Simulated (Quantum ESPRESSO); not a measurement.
# Tuning a hybrid functional on ZnS

How does the gap of ZnS depend on the share of exact exchange in a hybrid functional?

Method: DFT PBE, scalar-relativistic, plane waves, PseudoDojo norm-conserving pseudopotentials, table sr-pbe-0.4.1-standard, in the first sound run; inputs show where later runs differ, in Quantum ESPRESSO 7.5.

The database entry behind the starting cell differs from later determinations by our own check (about 0.1 % short), so it need not match the best structure at ambient conditions.

### 1. Starting point

The structure is cubic, space group F-43m (No. 216). Conventional cell: a = 5.404 Å, b = 5.404 Å, c = 5.404 Å, α = 90.00°, β = 90.00°, γ = 90.00°. Zn has 4 S at 2.34 Å nearest. Nearest to S lie 4 Zn at 2.34 Å. Farther neighbours and most contacts between anions are not listed.

### 2. Ground state

The semilocal ground state, on a finer mesh, as the point of departure.

scf.in

```
&control
   calculation = 'scf'
   prefix = 'x'
   outdir = './tmp'
   pseudo_dir = './pseudo'
   tprnfor = .true.
   tstress = .true.
/
&system
   ibrav = 0
   nat = 2
   ntyp = 2
   ecutwfc = 84.0
   occupations = 'fixed'
   nbnd = 15
/
&electrons
   conv_thr = 1.0d-12
   mixing_beta = 0.7
   electron_maxstep = 100
/
ATOMIC_SPECIES
 Zn     65.3800  Zn.upf
 S      32.0600  S.upf
CELL_PARAMETERS angstrom
     0.000000000    2.702000000    2.702000000
     2.702000000    0.000000000    2.702000000
     2.702000000    2.702000000    0.000000000
ATOMIC_POSITIONS crystal
 Zn     0.750000000   0.750000000   0.750000000
 S      0.000000000   0.000000000   0.000000000
K_POINTS automatic
 10 10 10 0 0 0
```

Command:

```bash
> OMP_NUM_THREADS=1 mpirun -n 4 pw.x -nk 4 -in scf.in > scf.out
```

Log:

```text
Program PWSCF v.7.5

     This program is part of the open-source Quantum ESPRESSO suite
     for quantum simulation of materials; please cite
         "P. Giannozzi et al., J. Phys.:Condens. Matter 21 395502 (2009);
         "P. Giannozzi et al., J. Phys.:Condens. Matter 29 465901 (2017);
         "P. Giannozzi et al., J. Chem. Phys. 152 154105 (2020);
     in publications or presentations arising from this work. More details at

     Message from routine setup:
     using ibrav=0 with symmetry is DISCOURAGED, use correct ibrav instead

     G-vector sticks info
     --------------------
     sticks:   dense  smooth     PW     G-vecs:    dense   smooth      PW
     Sum        1201    1201    361                27581    27581    4477

     Using Slab Decomposition

     bravais-lattice index     =            0
     lattice parameter (alat)  =       7.2210  a.u.
     unit-cell volume          =     266.2457 (a.u.)^3
     number of atoms/cell      =            2
     number of atomic types    =            2
     number of electrons       =        26.00
     number of Kohn-Sham states=           15
     kinetic-energy cutoff     =      84.0000  Ry
     charge density cutoff     =     336.0000  Ry
     scf convergence threshold =      1.0E-12
     mixing beta               =       0.7000
     number of iterations used =            8  plain     mixing
     Exchange-correlation= PBE
                           (   1   4   3   4   0   0   0)

     celldm(1)=   7.221031  celldm(2)=   0.000000  celldm(3)=   0.000000
     celldm(4)=   0.000000  celldm(5)=   0.000000  celldm(6)=   0.000000

     crystal axes: (cart. coord. in units of alat)
               a(1) = (   0.000000   0.707107   0.707107 )
               a(2) = (   0.707107   0.000000   0.707107 )
               a(3) = (   0.707107   0.707107   0.000000 )

     reciprocal axes: (cart. coord. in units 2 pi/alat)
               b(1) = ( -0.707107  0.707107  0.707107 )
               b(2) = (  0.707107 -0.707107  0.707107 )
               b(3) = (  0.707107  0.707107 -0.707107 )

     PseudoPot. # 1 for Zn read from file:
     ./pseudo/Zn.upf
     Pseudo is Norm-conserving + core correction, Zval = 20.0
     Using radial grid of 1326 points,  6 beta functions with:
                l(1) =   0
                l(2) =   0
                l(3) =   1
                l(4) =   1
                l(5) =   2
                l(6) =   2

     PseudoPot. # 2 for S  read from file:
     ./pseudo/S.upf
     Pseudo is Norm-conserving + core correction, Zval =  6.0
     Using radial grid of 1146 points,  6 beta functions with:
                l(1) =   0
                l(2) =   0
                l(3) =   1
                l(4) =   1
                l(5) =   2
                l(6) =   2

     atomic species   valence    mass     pseudopotential
     Zn               20.00    65.38000     Zn( 1.00)
     S                 6.00    32.06000     S ( 1.00)

     24 Sym. Ops. (no inversion) found

   Cartesian axes

     site n.     atom                  positions (alat units)
         1        Zn     tau(   1) = (   1.0606602   1.0606602   1.0606602  )
         2        S      tau(   2) = (   0.0000000   0.0000000   0.0000000  )

     number of k points=    47
                       cart. coord. in units 2pi/alat
        k(    1) = (   0.0000000   0.0000000   0.0000000), wk =   0.0020000
        k(    2) = (   0.0707107   0.0707107  -0.0707107), wk =   0.0160000
        k(    3) = (   0.1414214   0.1414214  -0.1414214), wk =   0.0160000
        k(    4) = (   0.2121320   0.2121320  -0.2121320), wk =   0.0160000
        k(    5) = (   0.2828427   0.2828427  -0.2828427), wk =   0.0160000
        k(    6) = (  -0.3535534  -0.3535534   0.3535534), wk =   0.0080000
        k(    7) = (   0.1414214  -0.0000000   0.0000000), wk =   0.0120000
        k(    8) = (   0.2121320   0.0707107  -0.0707107), wk =   0.0480000
        k(    9) = (   0.2828427   0.1414214  -0.1414214), wk =   0.0480000
        k(   10) = (   0.3535534   0.2121320  -0.2121320), wk =   0.0480000
        k(   11) = (  -0.2828427  -0.4242641   0.4242641), wk =   0.0480000
        k(   12) = (  -0.2121320  -0.3535534   0.3535534), wk =   0.0480000
        k(   13) = (  -0.1414214  -0.2828427   0.2828427), wk =   0.0480000
        k(   14) = (  -0.0707107  -0.2121320   0.2121320), wk =   0.0480000
        k(   15) = (   0.0000000  -0.1414214   0.1414214), wk =   0.0240000
        k(   16) = (   0.2828427  -0.0000000   0.0000000), wk =   0.0120000
[...]
k(   40) = (   0.0000000  -0.2828427   0.4242641), wk =   0.0480000
        k(   41) = (  -0.1414214  -0.5656854   0.7071068), wk =   0.0480000
        k(   42) = (  -0.0707107  -0.4949747   0.6363961), wk =   0.0960000
        k(   43) = (   0.0000000  -0.4242641   0.5656854), wk =   0.0480000
        k(   44) = (  -0.7071068   0.1414214   0.0000000), wk =   0.0240000
        k(   45) = (  -0.1414214  -0.4242641   0.7071068), wk =   0.0480000
        k(   46) = (  -0.0707107  -0.3535534   0.6363961), wk =   0.0480000
        k(   47) = (  -0.7071068   0.2828427   0.0000000), wk =   0.0240000

     Dense  grid:    27581 G-vectors     FFT dimensions: (  45,  45,  45)

     Initial potential from superposition of free atoms

     starting charge      25.9998, renormalised to      26.0000
     Starting wfcs are   14 randomized atomic wfcs +    1 random wfcs

     per-process dynamical memory:    32.1 Mb

     Self-consistent Calculation

     iteration #  1     ecut=    84.00 Ry     beta= 0.70
     Davidson diagonalization with overlap
     ethr =  1.00E-02,  avg # of iterations =  5.0

     Threshold (ethr) on eigenvalues was too large:
     Diagonalizing with lowered threshold

     Davidson diagonalization with overlap
     ethr =  3.90E-04,  avg # of iterations =  1.7

     total energy              =    -440.23872996 Ry
     estimated scf accuracy    <       0.09873175 Ry

     iteration #  2     ecut=    84.00 Ry     beta= 0.70
     Davidson diagonalization with overlap
     ethr =  3.80E-04,  avg # of iterations =  2.2

     total energy              =    -440.26770600 Ry
     estimated scf accuracy    <       0.04543747 Ry

     iteration #  3     ecut=    84.00 Ry     beta= 0.70
     Davidson diagonalization with overlap
     ethr =  1.75E-04,  avg # of iterations =  2.0

     total energy              =    -440.27709757 Ry
     estimated scf accuracy    <       0.00053363 Ry

     iteration #  4     ecut=    84.00 Ry     beta= 0.70
     Davidson diagonalization with overlap
     ethr =  2.05E-06,  avg # of iterations =  4.0

     total energy              =    -440.27718112 Ry
[...]
k = 0.0707 0.0707-0.0707 (  3473 PWs)   bands (ev):

  -117.5895 -71.7515 -71.7515 -71.7515  -5.7589   0.9686   0.9825   0.9825
     1.4636   1.4636   6.5137   7.2054   7.2054  10.0259  13.5942

          k = 0.1414 0.1414-0.1414 (  3479 PWs)   bands (ev):

  -117.5895 -71.7515 -71.7515 -71.7515  -5.5504   0.9866   1.0165   1.0165
     1.4637   1.4637   5.1589   6.9700   6.9700  10.6785  13.8265

          k = 0.2121 0.2121-0.2121 (  3458 PWs)   bands (ev):

  -117.5895 -71.7516 -71.7515 -71.7515  -5.2674   1.0529   1.0529   1.0750
     1.4720   1.4720   3.8233   6.7068   6.7068  10.7723  14.3375

          k = 0.2828 0.2828-0.2828 (  3468 PWs)   bands (ev):

  -117.5895 -71.7516 -71.7515 -71.7515  -5.0124   1.0762   1.0762   1.3136
     1.4873   1.4873   2.6979   6.5103   6.5103  10.6663  14.2651

          k =-0.3536-0.3536 0.3536 (  3444 PWs)   bands (ev):

  -117.5895 -71.7517 -71.7515 -71.7515  -4.9075   1.0834   1.0834   1.4955
     1.4955   1.6695   2.0179   6.4382   6.4382  10.6130  14.2084

          k = 0.1414-0.0000 0.0000 (  3491 PWs)   bands (ev):

  -117.5895 -71.7515 -71.7515 -71.7515  -5.7337   0.9555   0.9938   0.9938
     1.4539   1.4720   6.5338   7.0308   7.0308  10.2671  13.1967

          k = 0.2121 0.0707-0.0707 (  3482 PWs)   bands (ev):

  -117.5895 -71.7515 -71.7515 -71.7515  -5.5693   0.9556   1.0267   1.0280
     1.4459   1.4785   5.5149   6.7456   6.8404  10.9589  13.0029

          k = 0.2828 0.1414-0.1414 (  3479 PWs)   bands (ev):

  -117.5895 -71.7516 -71.7515 -71.7515  -5.3096   1.0001   1.0676   1.0767
     1.4504   1.4871   4.2484   6.4730   6.5548  11.2387  13.4697

          k = 0.3536 0.2121-0.2121 (  3471 PWs)   bands (ev):

  -117.5895 -71.7516 -71.7515 -71.7515  -5.0412   1.0620   1.0948   1.2169
     1.4799   1.4971   3.0867   6.2427   6.3042  11.1732  13.8094

          k =-0.2828-0.4243 0.4243 (  3470 PWs)   bands (ev):

  -117.5895 -71.7517 -71.7515 -71.7515  -4.8816   1.0823   1.1039   1.4373
     1.4973   1.6327   2.2282   6.0115   6.2871  11.1074  13.8026

          k =-0.2121-0.3536 0.3536 (  3466 PWs)   bands (ev):

  -117.5895 -71.7516 -71.7515 -71.7515  -4.9167   1.0849   1.0968   1.4063
     1.4810   1.5441   2.4648   5.9273   6.4252  11.1349  13.9154

          k =-0.1414-0.2828 0.2828 (  3465 PWs)   bands (ev):

  -117.5895 -71.7516 -71.7515 -71.7515  -5.1264   1.0710   1.0734   1.1452
     1.4593   1.4980   3.4514   6.0202   6.6783  11.2299  14.1257

          k =-0.0707-0.2121 0.2121 (  3468 PWs)   bands (ev):

  -117.5895 -71.7516 -71.7515 -71.7515  -5.4041   1.0031   1.0360   1.0528
     1.4493   1.4820   4.6534   6.2919   6.9662  11.1944  13.6871

          k = 0.0000-0.1414 0.1414 (  3487 PWs)   bands (ev):

  -117.5895 -71.7515 -71.7515 -71.7515  -5.6389   0.9684   0.9995   1.0131
     1.4537   1.4716   5.8073   6.7395   7.1774  10.6523  13.3989

          k = 0.2828-0.0000 0.0000 (  3495 PWs)   bands (ev):

  -117.5895 -71.7515 -71.7515 -71.7515  -5.4555   0.9290   1.0657   1.0657
     1.4312   1.4908   5.3268   6.4103   6.4103  11.4867  12.2792

          k = 0.3536 0.0707-0.0707 (  3476 PWs)   bands (ev):

[...]
k = 0.4243 0.1414-0.1414 (  3466 PWs)   bands (ev):

[...]
k =-0.2121-0.4950 0.4950 (  3471 PWs)   bands (ev):

[...]
k =-0.1414-0.4243 0.4243 (  3473 PWs)   bands (ev):

[...]
k =-0.0707-0.3536 0.3536 (  3462 PWs)   bands (ev):

[...]
k = 0.0000-0.2828 0.2828 (  3467 PWs)   bands (ev):

[...]
k = 0.4243 0.0000-0.0000 (  3467 PWs)   bands (ev):

[...]
k = 0.4950 0.0707-0.0707 (  3460 PWs)   bands (ev):

[...]
k =-0.1414-0.5657 0.5657 (  3447 PWs)   bands (ev):

[...]
k =-0.0707-0.4950 0.4950 (  3466 PWs)   bands (ev):

[...]
k =-0.0000-0.4243 0.4243 (  3456 PWs)   bands (ev):

[...]
k = 0.5657-0.0000 0.0000 (  3447 PWs)   bands (ev):

[...]
k =-0.0707-0.6364 0.6364 (  3444 PWs)   bands (ev):

[...]
k = 0.0000-0.5657 0.5657 (  3456 PWs)   bands (ev):

[...]
k =-0.7071 0.0000 0.0000 (  3442 PWs)   bands (ev):

[...]
k = 0.2828 0.1414 0.0000 (  3466 PWs)   bands (ev):

[...]
k = 0.3536 0.2121-0.0707 (  3465 PWs)   bands (ev):

[...]
k =-0.2828-0.4243 0.5657 (  3457 PWs)   bands (ev):

[...]
k =-0.2121-0.3536 0.4950 (  3452 PWs)   bands (ev):

[...]
k = 0.4243 0.1414-0.0000 (  3463 PWs)   bands (ev):

[...]
k =-0.2121-0.4950 0.6364 (  3464 PWs)   bands (ev):

[...]
k =-0.1414-0.4243 0.5657 (  3462 PWs)   bands (ev):

[...]
k =-0.0707-0.3536 0.4950 (  3456 PWs)   bands (ev):

[...]
k = 0.0000-0.2828 0.4243 (  3461 PWs)   bands (ev):

  -117.5895 -71.7516 -71.7516 -71.7515  -4.9041   1.0946   1.1163   1.2568
     1.4665   1.5312   3.3499   4.8258   6.1407  12.4407  13.4465

          k =-0.1414-0.5657 0.7071 (  3453 PWs)   bands (ev):

  -117.5895 -71.7516 -71.7516 -71.7515  -4.7193   0.9889   1.2374   1.2863
     1.5210   1.5927   3.1254   4.9957   5.2344  11.4922  12.0170

          k =-0.0707-0.4950 0.6364 (  3444 PWs)   bands (ev):

  -117.5895 -71.7516 -71.7516 -71.7516  -4.6251   1.0476   1.2487   1.3397
     1.5005   1.7614   2.7833   4.5024   5.1670  11.7643  12.7780

          k = 0.0000-0.4243 0.5657 (  3456 PWs)   bands (ev):

  -117.5895 -71.7516 -71.7516 -71.7515  -4.6343   1.0842   1.2240   1.4025
     1.4656   1.8061   2.7081   4.1984   5.4078  12.0646  13.6359

          k =-0.7071 0.1414 0.0000 (  3448 PWs)   bands (ev):

  -117.5895 -71.7516 -71.7516 -71.7516  -4.5935   0.9942   1.2863   1.3228
     1.5225   1.7474   2.7406   4.8952   4.9076  11.2887  11.8933

          k =-0.1414-0.4243 0.7071 (  3449 PWs)   bands (ev):

  -117.5895 -71.7516 -71.7516 -71.7515  -4.6785   1.0911   1.1962   1.3580
     1.4800   1.6999   2.8952   4.4943   5.2704  12.7709  12.9955

          k =-0.0707-0.3536 0.6364 (  3454 PWs)   bands (ev):

  -117.5895 -71.7516 -71.7516 -71.7516  -4.6223   1.1016   1.2214   1.4211
     1.4315   1.8245   2.7098   4.3629   5.0666  12.8419  13.3371

          k =-0.7071 0.2828 0.0000 (  3438 PWs)   bands (ev):

  -117.5895 -71.7516 -71.7516 -71.7516  -4.5902   1.0849   1.2552   1.3724
     1.4635   1.8484   2.7241   4.6079   4.6379  12.6070  13.0271

     highest occupied, lowest unoccupied level (ev):     7.3024    9.4154

!    total energy              =    -440.27718682 Ry
     estimated scf accuracy    <          1.2E-13 Ry

     The total energy is the sum of the following terms:
     one-electron contribution =    -358.93615326 Ry
     hartree contribution      =     184.58950149 Ry
     xc contribution           =     -51.33522225 Ry
     ewald contribution        =    -214.59531280 Ry

     convergence has been achieved in  11 iterations

     Forces acting on atoms (cartesian axes, Ry/au):

     atom    1 type  1   force =     0.00000000    0.00000000   -0.00000000
     atom    2 type  2   force =    -0.00000000   -0.00000000    0.00000000

     Total force =     0.000000     Total SCF correction =     0.000000

     Computing stress (Cartesian axis) and pressure

          total   stress  (Ry/bohr**3)                   (kbar)     P=       17.55
   0.00011927   0.00000000   0.00000000           17.55        0.00        0.00
   0.00000000   0.00011927   0.00000000            0.00       17.55        0.00
   0.00000000   0.00000000   0.00011927            0.00        0.00       17.55

     Writing all to output data dir ./tmp/x.save/ :
     XML data file, charge density, pseudopotentials, collected wavefunctions

   JOB DONE.
```

Elapsed: 33 s, on 4 MPI ranks of Arm Neoverse N1, shared host; peak memory 0.08 GiB; 2.2 min of CPU time.

This step gave:

* free energy: -5990.2763 eV
* energy per atom: -2995.1381 eV
* volume per atom: 19.73 Å³
* pressure: 1.755 GPa
* gap on the ground-state mesh: 2.113 eV

At this level the gap is 2.11 eV on the k-mesh of the self-consistent run, which can miss the band edges.

[end of part 1 of 3]

[Launcher and loader lines and one remark on files are left out of these logs.]

[Logs are printed without paths, hosts, clocks, repeated set-up lines and the standing remarks that a program may print on its own settings, such as how far it seeks lower states.]

[Hosts, paths, dates, database ids (printed as entryN), source tags and the programs' standing remarks are cut or masked in the printed files.]
